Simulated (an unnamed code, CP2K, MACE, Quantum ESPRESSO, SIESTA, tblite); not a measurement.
# CuH2SeO5 (P-1) (72 atoms) under volume change, by several methods

Aim: pressure against volume for CuH2SeO5 (P-1) (72 atoms), with plane waves as the reference.

The results are calculated values.

In doubt: a PseudoDojo file used here is known to give poor structures and forces (SIESTA), which bears on pressures, cells, forces and phonons.

## Step 1: The cell

The cell holds 72 atoms (8 Cu, 16 H, 8 Se and 40 O), with edges of 10.25, 11.04 and 7.46 Å. Recipe: CuH2SeO5, space group P-1, structure from the Crystallography Open Database, 2 x 2 x 1 conventional cells; every coordinate displaced by a Gaussian of 0.02 Å; bonds to H set to neutron lengths (C-H 1.089, N-H 1.015, O-H 0.983, B-H 1.19 Å) where the listed ones are shorter. Then the atoms were relaxed with MACE MPA-0 medium in the fixed cell.

Bonds by pair of elements; cutoffs follow the first minimum of g(r), held within bounds set by covalent radii, and pairs that aren't listed don't count as bonded:

| pair A-B | cutoff (Å) | bonds | mean length (Å) | spread (Å) | shortest (Å) | B about A | A about B |
| --- | --- | --- | --- | --- | --- | --- | --- |
| O-H | 1.21 | 16 | 1 | 0.007 | 0.993 | 0.4 | 1 |
| O-Cu | 2.32 | 32 | 1.98 | 0.024 | 1.95 | 0.8 | 4 |
| O-Se | 2.12 | 32 | 1.68 | 0.014 | 1.66 | 0.8 | 4 |

The cutoff for O-Cu falls short of the minimum of g(r), so counts run low and odd coordinations can be artefacts.

## Step 2: The reference input

Quantum ESPRESSO 7.5: Kohn-Sham DFT, PBE, SSSP efficiency 1.3.0 pseudopotentials, plane waves. Its input, pw.in, for the unchanged cell:

```
&control
  calculation = 'scf'
  pseudo_dir = './pseudo'
  outdir = './tmp'
  disk_io = 'none'
  tprnfor = .true.
  tstress = .true.
/
&system
  ibrav = 0
  nat = 72
  ntyp = 4
  ecutwfc = 60
  ecutrho = 480
  nosym = .true.
  occupations = 'smearing'
  smearing = 'fd'
  degauss = 0.003675
/
&electrons
  conv_thr = 3.6e-07
  electron_maxstep = 100
  mixing_beta = 0.2
  mixing_mode = 'local-TF'
  diagonalization = 'david'
/
ATOMIC_SPECIES
Cu 63.546 Cu.upf
H 1.008 H.upf
Se 78.971 Se.upf
O 15.999 O.upf
CELL_PARAMETERS angstrom
10.25060 0.00000 0.00000
-1.37915 10.95553 0.00000
-2.12233 -2.09052 6.84352
ATOMIC_POSITIONS crystal
Cu 0.99992 0.25030 0.00048
Cu 0.24927 0.99980 0.49979
H 0.26434 0.33443 0.16697
H 0.23503 0.16592 0.83172
[... 66 atom lines left out ...]
O 0.58463 0.90645 0.53132
O 0.91571 0.59384 0.47026
K_POINTS gamma
```

```console
$ OMP_NUM_THREADS=1 mpirun -np 4 pw.x -in pw.in > output.txt
```

Elapsed: 6.7 min, on 4 MPI ranks of Arm Neoverse N1, shared host; peak memory 2.2 GiB.

It converged with an r.m.s. force component of 0.097 eV/Å and a pressure of 1.6 GPa.

## Step 3: Levels of theory

Every level solves the same cells as single points. CPU time is summed over a level's finished runs, on a host shared with the other runs, so it is rough; the force column is the median over cells of the r.m.s. difference of force components from the reference.

```
                level                      basis or training data  k-points  runs finished  CPU time  peak memory (GiB)  force difference (meV/Å)
              QE, PBE     plane waves, SSSP efficiency, 60/480 Ry         Γ         5 of 5     2.5 h                2.3                 reference
CP2K double zeta, PBE        DZVP-UZH, GTH-PBE potentials, 800 Ry         Γ         5 of 5         -                  -                       277
      SIESTA DZP, PBE    DZP orbitals, shift 0.01 Ry, mesh 500 Ry         Γ         5 of 5         -                  -                      1047
      tblite GFN1-xTB  tight binding with its own dispersion term         Γ         5 of 5         -                  -                       988
   MACE MP-0b3 medium          trained on PBE(+U) plane-wave data         -         5 of 5         -                  -                        80
    MACE MPA-0 medium          trained on PBE(+U) plane-wave data         -         5 of 5         -                  -                       101
```

The reference's own r.m.s. force component runs from 97 to 451 meV/Å over these cells. MACE MPA-0 medium relaxed the atoms, so in the cells that it relaxed its own forces are small, and its entry isn't an independent test there.

## Step 4: Pressure against volume

The cell is scaled evenly with fractional positions held. The unchanged volume is 10.674 Å³ an atom. Pressures in GPa:

| level | -6 % | -3 % | 0 | +3 % | +6 % |
| --- | --- | --- | --- | --- | --- |
| QE, PBE | 11.23 | 6.04 | 1.61 | -2.12 | -5.29 |
| CP2K double zeta, PBE | 15.43 | 10.02 | 5.41 | 1.46 | -1.92 |
| SIESTA DZP, PBE | 20.95 | 15.12 | 10.08 | 5.71 | 1.93 |
| tblite GFN1-xTB | 0.52 | -3.52 | -6.94 | -9.82 | -12.25 |
| MACE MP-0b3 medium | 11.71 | 6.38 | 1.92 | -1.83 | -5.00 |
| MACE MPA-0 medium | 14.12 | 8.52 | 3.78 | -0.25 | -3.68 |

Energy less that of the unchanged cell at the same level, in meV an atom:

| level | -6 % | -3 % | +3 % | +6 % |
| --- | --- | --- | --- | --- |
| QE, PBE | 26.12 | 8.26 | -0.07 | 6.79 |
| CP2K double zeta, PBE | 40.59 | 15.30 | -6.77 | -6.22 |
| SIESTA DZP, PBE | 60.89 | 25.00 | -15.66 | -23.19 |
| tblite GFN1-xTB | -13.67 | -10.55 | 16.82 | 38.92 |
| MACE MP-0b3 medium | 26.07 | 8.16 | 0.02 | 6.93 |
| MACE MPA-0 medium | 34.62 | 12.15 | -3.42 | 0.61 |

## Step 5: Moduli

From the three volumes nearest the unchanged one: B from the slope of pressure against ln V and from the curvature of the energy, the pressure that the slope of the energy implies, and the volume change at which the printed pressure crosses zero (a dash if it doesn't within the range).

| level | B from pressures (GPa) | B from energies (GPa) | printed pressure (GPa) | pressure from energies (GPa) | zero pressure at (%) |
| --- | --- | --- | --- | --- | --- |
| QE, PBE | 135.9 | 136.6 | 1.61 | 2.08 | +1.3 |
| CP2K double zeta, PBE | 142.7 | 142.3 | 5.41 | 5.52 | +4.3 |
| SIESTA DZP, PBE | 156.8 | 155.9 | 10.08 | 10.17 | - |
| tblite GFN1-xTB | 104.9 | 104.6 | -6.94 | -6.85 | -5.6 |
| MACE MP-0b3 medium | 136.8 | 136.4 | 1.92 | 2.04 | +1.5 |
| MACE MPA-0 medium | 146.1 | 145.7 | 3.78 | 3.89 | +2.8 |

As a check by hand on the reference: from -3 to +3 % the pressure falls by 8.16 GPa while ln V grows by 0.0600, a ratio of 135.9 GPa.

## Step 6: What came out

The plane-wave reference (PBE) gives a bulk modulus of 135.9 GPa from its pressures, at a volume where its pressure is 1.61 GPa; that pressure crosses zero at +1.3 %. Other programs at PBE: CP2K double zeta, PBE 142.7 GPa (+5 %) and SIESTA DZP, PBE 156.8 GPa (+15 %); their pressures lie +3.80 to +8.46 GPa from the reference's. Learned potentials: MACE MP-0b3 medium 136.8 GPa (+1 %) and MACE MPA-0 medium 146.1 GPa (+8 %); their pressures lie +0.31 to +2.17 GPa from the reference's.

Tight binding: tblite GFN1-xTB 104.9 GPa (-23 %); its pressure lies -8.55 GPa from the reference's. The moduli are read at one volume but at unlike pressures, and a cell under tension is as a rule softer than one under compression. Moduli from the energies run from 105 to 156 GPa, within 10 % of those from pressures.

**Limits.** Atoms are held in fractional coordinates, so these moduli are upper bounds to relaxed ones. Three points at finite strain give rough moduli, at the given volume rather than at zero pressure. Pressures at a fixed plane-wave cutoff or in a small atom-centred basis hold some basis error. The reference has no spin polarisation, so moments on Cu can't form in it, and no Hubbard term. The reference samples only Γ, in a cell whose shortest periodic width is 7 Å. The reference isn't exact: its cutoffs and mesh weren't converged further here. SIESTA's automatically made basis is far from complete, and its potentials were converted by us (checked for H, C, O, Si, Ge and Ca alone). The learned potentials mimic data converged in k, so the sampling error of the reference's coarse mesh counts against them here, while programs on the same mesh share it. Spin–orbit coupling is left out. Where levels are smeared, the DFT runs use Fermi–Dirac occupations at 580 K (0.05 eV), and energies are free energies.

[Logs are printed without paths, hosts, clocks, repeated set-up lines and the standing remarks that a program may print on its own settings, such as how far it seeks lower states.]

[Hosts, paths, dates, database ids (printed as entryN), source tags and the programs' standing remarks are cut or masked in the printed files.]
